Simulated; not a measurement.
# SrO (Fm-3m): V_O, q = 0, part 2 of 2

How does the lattice of SrO (Fm-3m) respond to V_O at charge 0, and which states lie at the filling edge? The model is a cell of 54 host atoms with 1 O taken out.

Plane-wave PAW DFT, r2SCAN; relaxation and single points of a defect supercell.

So far: The structure; Relaxing the atoms, r2SCAN.

## Step 3: Single point on the relaxed structure

Level of this step: plane-wave PAW DFT, r2SCAN; single point of a neutral defect supercell on the structure relaxed with r2SCAN; PAW set soft_1.

Defect states can disperse in a cell of this size, so the energy is taken again at a 2×2×2 shifted mesh, on the relaxed structure. This run also reports how far each state near the gap is spread.

The sampling is now a 2×2×2 shifted mesh.

Input file q0.point/input.yaml:

```yaml
crystal:
  checkpoint: "../q0.relax.run"
  host: checkpoint
basis:
  ecutwfc: 500
  xc_grid: 2
hamiltonian:
  xc: r2scan
  pseudopotentials: { kind: paw, paw: { folder: soft_1 } }
kpoints:
  mp_grid: { grid: [2, 2, 2], shift: [0.5, 0.5, 0.5] }
scf:
  occupations: { method: fermi_dirac, width: 0.01 }
  max_iter: 60
output:
  forces: true
  eigenvalues: true
  charged_corrections:
    epsilon: 3.86
    static_epsilon: 21.43
    defect_position: [0.666667, 0.666667, 0.333333]
  eigenstates: { localisation: true }
  populations: true
  band_densities: [{ bands: [v1, v1] }, { bands: [c1, c1] }]
  write_density: true
  write_potential: true
  volumetric_format: npy
checkpoint:
  read: "../q0.relax.run"
  write: "../q0.point.run"
  compress: false
  write_wavefunctions: false
  write_every: 100000
```

Run with:

```bash
$ dft run input.yaml --threads 8 --pin off --max-ram 15073MiB --backend cpu --events-out ev --progress --plain --runs-dir out
```

Numbers of over 12 decimals in the logs are rounded to 6 here.

Log:

```text
[...]
crystal.checkpoint: the structure is that of <dir>, a `relax` run, at its step 5: its result, under r2scan at a charge of 0 e; 53 atoms read, 0 with a starting moment; crystal.structure_sha256 for this input is
[...]
Crystal: 53 atoms, lattice volume = 927.516 Å³
Basis set: ecut = 500 eV, 23505 PW (Γ), exchange–correlation on 160×160×160 points (8 copies of the dense FFT grid, shifted against one another)
Bands: 266, of which v1, the nominal top of the filled ones, is band 213 counted from 1 (212 counted from 0)
Symmetry: 1 space group operations
[...]
k-points: 4 of 8 (time reversal used)
[...]
SCF iter   7: F=-110858.052927 eV  HF=-110858.052927 eV  |F-HF|=7.03e-9  |Δ(HF+E_count)|=   8.37e-8  Δρ=1.84e-6  dr2=3.45e-8  dr2_τ=3.05e-9  ethr=2.35e-11  ⟨swp⟩=19.8  Hψ=10982  notcnv=0
SCF 1 converged in 7 iterations: F = -110858.052927 eV  dr2 = 3.45e-8
[...]
SCF converged after 7 iterations
Free energy (F): -110858.052927 eV
[...]
Internal energy: -110858.052927 eV  (E = F + TS)
E sigma→0 (E₀):  -110858.052927 eV
Fermi energy:    11.072336 eV
[...]
--- Forces (eV/Å), atoms counted from 1 ---
  atom   1  Sr     0.00874442     0.01210200    -0.00455275
  atom   2  O      0.01260873     0.01055884     0.04870548
  [... 11 atoms left out ...]
  atom  14  O     -0.02039884     0.00099047     0.02115624
  [... 12 atoms left out ...]
  atom  27  Sr     0.01510523     0.01586629     0.06628665
  [... 3 atoms left out ...]
  atom  31  Sr     0.00959503     0.06545139     0.01209467
  [... 1 atom left out ...]
  atom  33  Sr    -0.06896467    -0.01055010    -0.01189201
  [... 4 atoms left out ...]
  atom  38  O     -0.00003453    -0.01862092     0.01808865
  [... 1 atom left out ...]
  atom  40  O      0.02440949    -0.00370509     0.02383791
  [... 2 atoms left out ...]
  atom  43  Sr     0.06604451     0.01053430     0.01494235
  [... 1 atom left out ...]
  atom  45  Sr    -0.01158581    -0.06616295    -0.01891543
  [... 3 atoms left out ...]
  atom  49  Sr    -0.01533251    -0.01658097    -0.06396838
  atom  50  O     -0.02243281    -0.02419003     0.00745240
  [... 3 atoms left out ...]
  max |Σ_I F_I| component: 3.73e-4 eV/Å
--- Band table (eV) ---
[...]
[... further k-points left out ...]
--- Löwdin populations: 53 sites ---
  site symbol       q [e]
     0     Sr      8.3337
     1      O      7.3794
  [... 11 atoms left out ...]
    13      O      7.3833
  [... 12 atoms left out ...]
    26     Sr      8.4852
  [... 3 atoms left out ...]
    30     Sr      8.4852
  [... 1 atom left out ...]
    32     Sr      8.4851
  [... 4 atoms left out ...]
    37      O      7.3833
  [... 1 atom left out ...]
    39      O      7.3835
  [... 2 atoms left out ...]
    42     Sr      8.4852
  [... 1 atom left out ...]
    44     Sr      8.4851
  [... 3 atoms left out ...]
    48     Sr      8.4852
    49      O      7.3834
  [... 3 atoms left out ...]
  spilling = 0.019150 (of n_electrons = 426.000000)
--- Band densities, each state counted as filled ---
  window                                       electrons  max residual (eV)  cut levels
  bands: [v1, v1]                               2.000000             2.1e-9           0
  bands: [c1, c1]                               2.000000             2.2e-4           1
```

The job ended after 57 s (8 threads of Intel Xeon Platinum 8375C at 2.90GHz (Ice Lake), shared host; peak memory 5.7 GiB).

Reading the cycles: dr2 is the Hartree energy of the density residual (eV), the measure of convergence; HF is the Harris–Foulkes estimate of the energy, which meets the free energy F at convergence.

Under r2SCAN at a 2×2×2 shifted mesh the largest force component on this structure is 0.07 eV/Å.

From eigenstates.tsv, first k-point; energies on the run's zero. The participation number counts the atoms that a state is spread over, of 53; bands count from 0.

| spin | band | energy (eV) | occupation | participation | largest share on | share |
| --- | --- | --- | --- | --- | --- | --- |
| both | 207 | 7.245 | 2.00 | 21.7 | O18 | 0.07 |
| both | 208 | 7.246 | 2.00 | 21.9 | O4 | 0.08 |
| both | 209 | 7.246 | 2.00 | 22.1 | O28 | 0.07 |
| both | 210 | 7.327 | 2.00 | 23.2 | O26 | 0.06 |
| both | 211 | 7.327 | 2.00 | 23.2 | O26 | 0.06 |
| both | 212 | 10.618 | 2.00 | 9.1 | Sr27 | 0.13 |
| both | 213 | 11.692 | 0.00 | 48.4 | Sr35 | 0.03 |
| both | 214 | 11.692 | 0.00 | 48.4 | Sr13 | 0.03 |
| both | 215 | 11.713 | 0.00 | 47.8 | Sr5 | 0.03 |
| both | 216 | 12.176 | 0.00 | 47.5 | Sr5 | 0.03 |
| both | 217 | 12.177 | 0.00 | 47.5 | Sr5 | 0.03 |

Under r2SCAN at the first k-point of a 2×2×2 shifted mesh, the highest filled state is spread over 9 of 53 atoms, and the lowest empty one, 1.07 eV above it, is spread over 48 of 53 atoms.

Valence electrons by atom (Löwdin), nearest atoms first, with the excess over far atoms of the same element, which can also hold differences between inequivalent host sites (the log counts sites from 0):

| atom | distance from the centre (Å) | electrons | excess |
| --- | --- | --- | --- |
| Sr49 | 2.65 | 8.485 | 0.151 |
| Sr31 | 2.65 | 8.485 | 0.151 |
| Sr43 | 2.65 | 8.485 | 0.151 |
| Sr33 | 2.65 | 8.485 | 0.151 |
| Sr45 | 2.66 | 8.485 | 0.151 |
| Sr27 | 2.66 | 8.485 | 0.151 |
| O38 | 3.66 | 7.383 | 0.006 |
| O14 | 3.66 | 7.383 | 0.006 |

Smooth density of the highest filled band in the ac plane at fractional y = 0.667, through the centre, with atoms of O within 0.45 Å of it.

Values in Å⁻³, 13 rows by 16 columns, each cell a mean:
```
0.00 0.00 0.00 0.00 0.00 0.00 0.00 0.00 0.00 0.00 0.00 0.00 0.00 0.00 0.00 0.00
0.00 0.00 0.00 0.00 0.00 0.00 0.00 0.00 0.00 0.00 0.00 0.00 0.00 0.00 0.00 0.00
0.00 0.00 0.00 0.00 0.00 0.00 0.00 0.00 0.00 0.00 0.00 0.00 0.00 0.00 0.00 0.00
0.00 0.00 0.00 0.00 0.00 0.00 0.00 0.00 0.00 0.00 0.00 0.00 0.00 0.00 0.00 0.00
0.00 0.00 0.00 0.00 0.00 0.01 0.00 0.00 0.00 0.00 0.01 0.00 0.00 0.00 0.00 0.00
0.00 0.00 0.00 0.00 0.00 0.00 0.00 0.00 0.01 0.01 0.00 0.00 0.00 0.00 0.00 0.00
0.00 0.00 0.00 0.00 0.00 0.00 0.00 0.01 0.03 0.04 0.03 0.02 0.00 0.00 0.00 0.00
0.00 0.00 0.00 0.00 0.00 0.00 0.00 0.01 0.05 0.08 0.09 0.06 0.03 0.00 0.00 0.00
0.00 0.00 0.00 0.00 0.00 0.01 0.00 0.01 0.04 0.08 0.10 0.10 0.06 0.02 0.00 0.01
0.00 0.00 0.00 0.00 0.00 0.00 0.00 0.00 0.01 0.04 0.08 0.09 0.07 0.03 0.01 0.00
0.00 0.00 0.00 0.00 0.00 0.00 0.00 0.00 0.00 0.01 0.03 0.04 0.04 0.02 0.01 0.00
0.00 0.00 0.00 0.00 0.00 0.00 0.00 0.00 0.00 0.00 0.00 0.01 0.01 0.01 0.00 0.00
0.00 0.00 0.00 0.00 0.00 0.00 0.00 0.00 0.00 0.00 0.01 0.00 0.00 0.00 0.00 0.01
```
Columns run along a (10.9 Å), rows up along c (10.9 Å). Atoms in or near the plane, at fractional coordinates: O at (0.00, 0.00), O at (0.00, 0.33), O at (0.00, 0.67), O at (0.33, 0.00), O at (0.33, 0.33), O at (0.33, 0.67), O at (0.67, 0.00), O at (0.67, 0.67).

Smooth density of the lowest empty band in the ac plane at fractional y = 0.667, through the centre, with atoms of O within 0.45 Å of it.

Ten steps, logarithmic in the rise over the least value, from '_' (0.03 × 1e-3 Å⁻³) to '@' (4.10 × 1e-3 Å⁻³), each cell a mean:
```
##**++**##%%%%##****##**++**##%%%%%%****##**++++##%%@@%%##**##
++++++**##%%@@%%##****++++**##%%@@@@%%##**++==++##%%@@@@@@##**
##****####%%@@@@%%%%##########%%@@@@@@%%####****##%%@@@@@@@@%%
%%%%%%%%%%%%%%@@%%%%%%%%%%%%%%%%%%@@@@@@%%%%%%%%%%%%@@@@@@@@%%
%%%%@@@@@@%%%%######%%%%@@@@@@@@%%%%####%%%%@@@@@@@@%%%%%%%%%%
**##%%@@@@%%##**++++**##%%@@@@@@%%##**++**##%%@@@@@@%%##******
****##%%%%%%##**==++****##%%@@@@%%##++==++****##%%@@%%##**++++
%%##**##%%%%##**++##%%##**##%%%%%%##++**####****##%%%%##****##
##**++**%%%%%%##**######****##%%%%%%****##**++++##%%%%%%##**##
**++++**%%@@@@@@%%##**++++**##%%@@@@%%##**++==++##%%@@@@%%##**
########%%@@@@@@@@%%##******##%%@@@@@@%%####****##%%@@@@@@@@%%
%%%%%%%%%%%%@@@@@@@@%%%%%%%%%%%%%%%%%%%%%%%%%%%%%%%%@@@@@@@@%%
%%%%@@@@@@%%%%%%%%%%%%%%@@@@@@%%##########%%%%@@@@%%%%%%%%%%%%
**##%%@@@@%%##********##%%@@@@%%##**++++**##%%%%@@@@%%##******
****##%%@@%%##**==++****##%%%%%%##**--::::==**##%%%%%%##++==++
##****##%%%%%%**++**####**##%%%%%%##++::__..==**##%%%%##**++##
##++++**%%%%%%##****##**++**##%%%%##**==::__..==**%%%%%%##**##
++++++**##@@@@@@%%****++++**##%%%%%%%%##++==--==**##%%@@%%##**
########%%%%@@@@@@%%##########%%@@@@%%%%####******##%%@@@@%%##
%%%%%%%%%%%%@@@@@@%%%%%%%%%%%%%%%%%%%%%%%%%%%%%%####%%%%%%%%%%
%%@@@@@@@@%%%%%%%%%%%%%%@@@@@@@@%%######%%%%%%@@@@%%%%########
##%%@@@@@@@@##********##%%@@@@@@%%##**++**##%%@@@@@@%%##******
****##%%@@@@##**++++******%%@@@@%%##++==++****##%%%%%%##++++**
%%##**##%%%%%%**++##%%##****%%%%%%##++**####****##%%%%##****%%
```
Columns run along a (10.9 Å), rows up along c (10.9 Å). Atoms in or near the plane, at fractional coordinates: O at (0.00, 0.00), O at (0.00, 0.33), O at (0.00, 0.67), O at (0.33, 0.00), O at (0.33, 0.33), O at (0.33, 0.67), O at (0.67, 0.00), O at (0.67, 0.67).

Electrostatic potential energy in the ac plane at fractional y = 0.667, through the centre, with atoms of O within 0.45 Å of it. With pseudopotentials it is smooth inside the atoms' cores, unlike the true potential.

Values in eV, 13 rows by 16 columns, each cell a mean:
```
-15   6  11  10   9 -11  -2  12  10  11  -5 -11  11  10  11   3
 12  12  11   9  10  11  12  11   9   9  11  12  11  10   9  10
 11   9  10  11  11  11  10   9  11  11  11  10   9  10  11  11
 -1  11  10  12  -3  -7  10  10  11   6 -11   5  10  10  11  -9
-23   6  11  11   3 -22  -4  12  10   9 -16 -17  11  10  11  -7
  9  11  11   9  10  10  11  12  10  10  11   9  12  10   9  11
 10  10  10  10  10  11  10  10  11  11  11  11  10  10  10  11
  8  10   9  12   5   5  11  10  11  13  13  12  10  10  12   2
-22   8  11  11  -5 -25   0  12  11  13  13  13  12  11  11 -15
 -1   9  11   9  11   1   5  12  10  11  13  13  13  10  10  10
 11  11  10   9  10  11  11  10  10  10  11  11  11  11  10  10
 11   9   9  11  11  11  10   9  11  12  11  11   9  10  12  11
-12  10  10  12  -7 -19   6  11  11   4 -21  -2  11  10  11 -17
```
Columns run along a (10.9 Å; values clipped at the 3rd and 97th percentile), rows up along c (10.9 Å). Atoms in or near the plane, at fractional coordinates: O at (0.00, 0.00), O at (0.00, 0.33), O at (0.00, 0.67), O at (0.33, 0.00), O at (0.33, 0.33), O at (0.33, 0.67), O at (0.67, 0.00), O at (0.67, 0.67).

## Step 4: A variation

The first relaxation is repeated from another random start, with a change in its input.

Input file q0.try0/input.yaml:

```yaml
crystal:
  lattice:
    - [0.0, 7.74040792, 7.74040792]
    - [7.74040792, 0.0, 7.74040792]
    - [7.74040792, 7.74040792, 0.0]
  atoms:
    - { symbol: Sr, position: [0.16666667, 0.16666667, 0.16666667] }
    - { symbol: O, position: [0.0, 0.0, 0.0] }
[... 24 atom lines left out ...]
    - { symbol: Sr, position: [0.5, 0.5, 0.5] }
[... 3 atom lines left out ...]
    - { symbol: Sr, position: [0.5, 0.83333333, 0.16666667] }
[... 1 atom line left out ...]
    - { symbol: Sr, position: [0.5, 0.83333333, 0.5] }
    - { symbol: O, position: [0.33333333, 0.66666667, 0.33333333] }
[... 1 atom line left out ...]
    - { symbol: O, position: [0.33333333, 0.66666667, 0.66666667] }
[... 6 atom lines left out ...]
    - { symbol: Sr, position: [0.83333333, 0.5, 0.16666667] }
[... 1 atom line left out ...]
    - { symbol: Sr, position: [0.83333333, 0.5, 0.5] }
    - { symbol: O, position: [0.66666667, 0.33333333, 0.33333333] }
[... 1 atom line left out ...]
    - { symbol: O, position: [0.66666667, 0.33333333, 0.66666667] }
    - { symbol: Sr, position: [0.83333333, 0.83333333, 0.16666667] }
    - { symbol: O, position: [0.66666667, 0.66666667, 0.0] }
[... 2 atom lines left out ...]
    - { symbol: O, position: [0.66666667, 0.66666667, 0.66666667] }
  host:
    repeats: [3, 3, 3]
    atoms:
      - { symbol: Sr, position: [0.5, 0.5, 0.5] }
      - { symbol: O, position: [0.0, 0.0, 0.0] }
basis:
  ecutwfc: 500
  xc_grid: 2
hamiltonian:
  xc: r2scan
  pseudopotentials: { kind: paw, paw: { folder: soft_1 } }
kpoints:
  mp_grid: { grid: [1, 1, 1], shift: [0.25, 0.25, 0.25] }
scf:
  occupations: { method: fixed }
  max_iter: 60
output:
  forces: true
  charged_corrections:
    epsilon: 3.86
    static_epsilon: 21.43
    defect_position: [0.666667, 0.666667, 0.333333]
relax:
  f_tol: 0.02
  max_steps: 40
  random_displacement: { amplitude: 0.3, seed: 272 }
```

Log:

```text
[...]
Crystal: 53 atoms, lattice volume = 927.516 Å³
Basis set: ecut = 500 eV, 23505 PW (Γ), exchange–correlation on 160×160×160 points (8 copies of the dense FFT grid, shifted against one another)
Bands: 266, of which v1, the nominal top of the filled ones, is band 213 counted from 1 (212 counted from 0)
Symmetry: 1 space group operations
k-points: 1
[...]
SCF iter   1: F=—  HF=-110845.705423 eV  |F-HF|=—  |Δ(HF+E_count)|=         —  Δρ=7.88e-2  dr2=6.15e1  dr2_τ=2.58e0  ethr=3.10e-3  ⟨swp⟩=9.0  Hψ=1128  notcnv=0  defer=47
[...]
SCF iter   9: F=-110841.181619 eV  HF=-110841.181621 eV  |F-HF|=1.91e-6  |Δ(HF+E_count)|=   2.57e-5  Δρ=2.90e-5  dr2=6.85e-6  dr2_τ=8.61e-7  ethr=2.35e-9  ⟨swp⟩=5.0  Hψ=1102  notcnv=0
SCF 1 converged in 9 iterations: F = -110841.181619 eV  dr2 = 6.85e-6
[...]
relax step   1: F+E_penalty+E_count = -110841.18161945 eV  Δ(F+E_penalty+E_count) = +0.000e0 eV  max|allowed force component| = 5.231e0 eV/Å  Δτ_max = 0.0000 Å  (9 SCF iters, dr2 threshold 1.00e-5 eV, accepted)
[...]
relax step   2: F+E_penalty+E_count = -110852.24745343 eV  Δ(F+E_penalty+E_count) = -1.107e1 eV  max|allowed force component| = 1.781e0 eV/Å  Δτ_max = 0.1950 Å  (7 SCF iters, dr2 threshold 1.00e-4 eV, accepted)
[...]
relax step   5: F+E_penalty+E_count = -110857.99909416 eV  Δ(F+E_penalty+E_count) = -1.691e-6 eV  max|allowed force component| = 2.174e-2 eV/Å  Δτ_max = 0.0000 Å  (4 SCF iters, accepted)
[...]
relax step   8: F+E_penalty+E_count = -110858.00000734 eV  Δ(F+E_penalty+E_count) = -2.100e-8 eV  max|allowed force component| = 7.224e-3 eV/Å  Δτ_max = 0.0000 Å  (2 SCF iters, accepted)
NSCF: frozen V_eff on 1 k-points
[...]
SCF 9 converged in 2 iterations: F = -110858.000007 eV  dr2 = 1.76e-8
[...]
SCF converged after 2 iterations
Free energy (F): -110858.000007 eV
[...]
Internal energy: -110858.000007 eV  (E = F + TS)
E sigma→0 (E₀):  -110858.000007 eV
Fermi energy:    10.546447 eV
[...]
--- Forces (eV/Å), atoms counted from 1 ---
  atom   1  Sr    -0.00092289    -0.00115630    -0.00167260
  atom   2  O     -0.00197169    -0.00202544     0.00077983
  [... 24 atoms left out ...]
  atom  27  Sr    -0.00592884    -0.00416946     0.00001963
  [... 3 atoms left out ...]
  atom  31  Sr    -0.00512978     0.00029601    -0.00486379
  [... 1 atom left out ...]
  atom  33  Sr    -0.00040764     0.00533937     0.00724999
  [... 2 atoms left out ...]
  atom  36  O      0.00113501    -0.00012910    -0.00055866
  [... 3 atoms left out ...]
  atom  40  O      0.00012026    -0.00014139     0.00026999
  [... 2 atoms left out ...]
  atom  43  Sr     0.00089258    -0.00454088    -0.00575459
  [... 1 atom left out ...]
  atom  45  Sr     0.00447567    -0.00106108     0.00599767
  [... 2 atoms left out ...]
  atom  48  O     -0.00032912     0.00077702    -0.00043895
  atom  49  Sr     0.00529313     0.00458025    -0.00140747
  [... 3 atoms left out ...]
  atom  53  O     -0.00019935    -0.00005657    -0.00048184
  max |Σ_I F_I| component: 1.96e-4 eV/Å
--- Band table (eV) ---
[...]
--- Relaxed structure (8 steps of the walk, 8 accepted, 0 SCFs on fresh bases) ---
  F+E_penalty+E_count = -110858.00000734 eV   max|allowed force component| = 7.224e-3 eV/Å
  atoms:
    - { symbol: Sr, position: [0.170521, 0.166453, 0.165579] }
    - { symbol: O, position: [0.004184, 0.000151, -0.001924] }
    [... 24 atoms left out ...]
    - { symbol: Sr, position: [0.499075, 0.495080, 0.503124] }
    [... 3 atoms left out ...]
    - { symbol: Sr, position: [0.499106, 0.837497, 0.160691] }
    [... 1 atom left out ...]
    - { symbol: Sr, position: [0.499348, 0.837742, 0.503422] }
    [... 2 atoms left out ...]
    - { symbol: O, position: [0.336031, 0.666408, 0.666454] }
    [... 3 atoms left out ...]
    - { symbol: O, position: [0.670573, 0.000774, 0.332167] }
    [... 2 atoms left out ...]
    - { symbol: Sr, position: [0.841547, 0.495073, 0.160662] }
    [... 1 atom left out ...]
    - { symbol: Sr, position: [0.841793, 0.495319, 0.503436] }
    [... 2 atoms left out ...]
    - { symbol: O, position: [0.670437, 0.332000, 0.666492] }
    - { symbol: Sr, position: [0.841821, 0.837771, 0.160972] }
    [... 3 atoms left out ...]
    - { symbol: O, position: [0.670584, 0.666524, 0.666438] }
```

It took 75 s on 8 threads; peak memory 2.1 GiB; 8.7 min of CPU time.

The change under test: another random start. Keys that steer the run, such as step limits, occupations and the start, can differ too, as the input shows.

The steps of the relaxation:

| step | energy less that of the first step (eV) | largest force component (eV/Å) |
| --- | --- | --- |
| 1 | 0.0000 | 5.2307 |
| 2 | -11.0658 | 1.7812 |
| 3 | -15.9667 | 0.6179 |
| 4 | -16.8175 | 0.0218 |
| 5 | -16.8175 | 0.0217 |
| 6 | -16.8179 | 0.0249 |
| 7 | -16.8184 | 0.0070 |
| 8 | -16.8184 | 0.0072 |

The atoms that moved most (Å, from the sites as typed, ahead of the random displacement, the mean shift of all atoms taken out):

| atom | dx | dy | dz | length |
| --- | --- | --- | --- | --- |
| Sr45 | 0.002 | 0.073 | 0.002 | 0.073 |
| Sr49 | 0.002 | 0.002 | 0.073 | 0.073 |
| Sr43 | -0.073 | -0.002 | -0.002 | 0.073 |
| Sr27 | -0.002 | -0.002 | -0.073 | 0.073 |
| Sr31 | -0.002 | -0.073 | -0.002 | 0.073 |
| Sr33 | 0.073 | 0.002 | 0.002 | 0.073 |
| O46 | -0.009 | -0.002 | -0.009 | 0.013 |
| O50 | -0.009 | -0.009 | -0.002 | 0.013 |

With the change (another random start) the relaxation ends 0.000 eV below the first, level with it.

From the caveats of place-levels on the r2SCAN run of this state at a 2×2×2 shifted mesh, each cut to its opening words:

- charge 0: its alignment with the host at atomic sites is doubtful: the cell is too small to show whether the defect's potential has decayed: take a larger one

The relaxation ends 317 meV an atom lower than the displaced start, with a largest force component of 0.0072 eV/Å.

## Step 5: Results

```json
{
  "charge": "0",
  "total moment": "none, the run has no spin polarisation",
  "energy gained in the first finished relaxation of this state as set up": "0.60 eV, from the randomly displaced start",
  "largest displacement from the ideal sites": "0.07 Å",
  "atoms nearest to the centre": "Sr 2.65, Sr 2.65, Sr 2.65, Sr 2.65, Sr 2.66, Sr 2.66 Å",
  "highest filled state at the first k-point": "spread over 9 of 53 atoms",
  "lowest empty state at the first k-point": "1.07 eV above it, spread over 48 of 53 atoms"
}
```

At charge 0 the cell relaxes by 0.60 eV from its start (a figure that depends in part on that start) in its first finished relaxation; after the last one (r2SCAN) atoms stand up to 0.07 Å from the ideal sites; at the first k-point the highest filled state is spread over 9 of 53 atoms and the lowest empty one lies 1.07 eV above it. place-levels (r2SCAN) holds charge 0 at 0 μB, and puts (+1/0) at 3.24 eV and (0/−1) at 3.83 eV (with band filling) above the valence top, with a gap of 3.80 eV. The energy fell by 0.597 eV from the randomly displaced start; against the sites as typed, Sr45 ends farthest off, by 0.07 Å, once the mean shift is taken out. With the change (another random start) the relaxation ends 0.000 eV below the first, level with it. What this leaves open: r2SCAN makes the gap too small and tends to spread out bound carriers.

[Logs are printed without paths, hosts, clocks, repeated set-up lines and the standing remarks that a program may print on its own settings, such as how far it seeks lower states.]

[Hosts, paths, dates, database ids (printed as entryN), source tags and the programs' standing remarks are cut or masked in the printed files.]

[A defect's name tells the site on which it was built; relaxed atoms can leave that site.]

[For some hosts the program warned that the k-mesh of the response run may be too coarse for force constants and the static dielectric constant; such warnings are not shown here.]
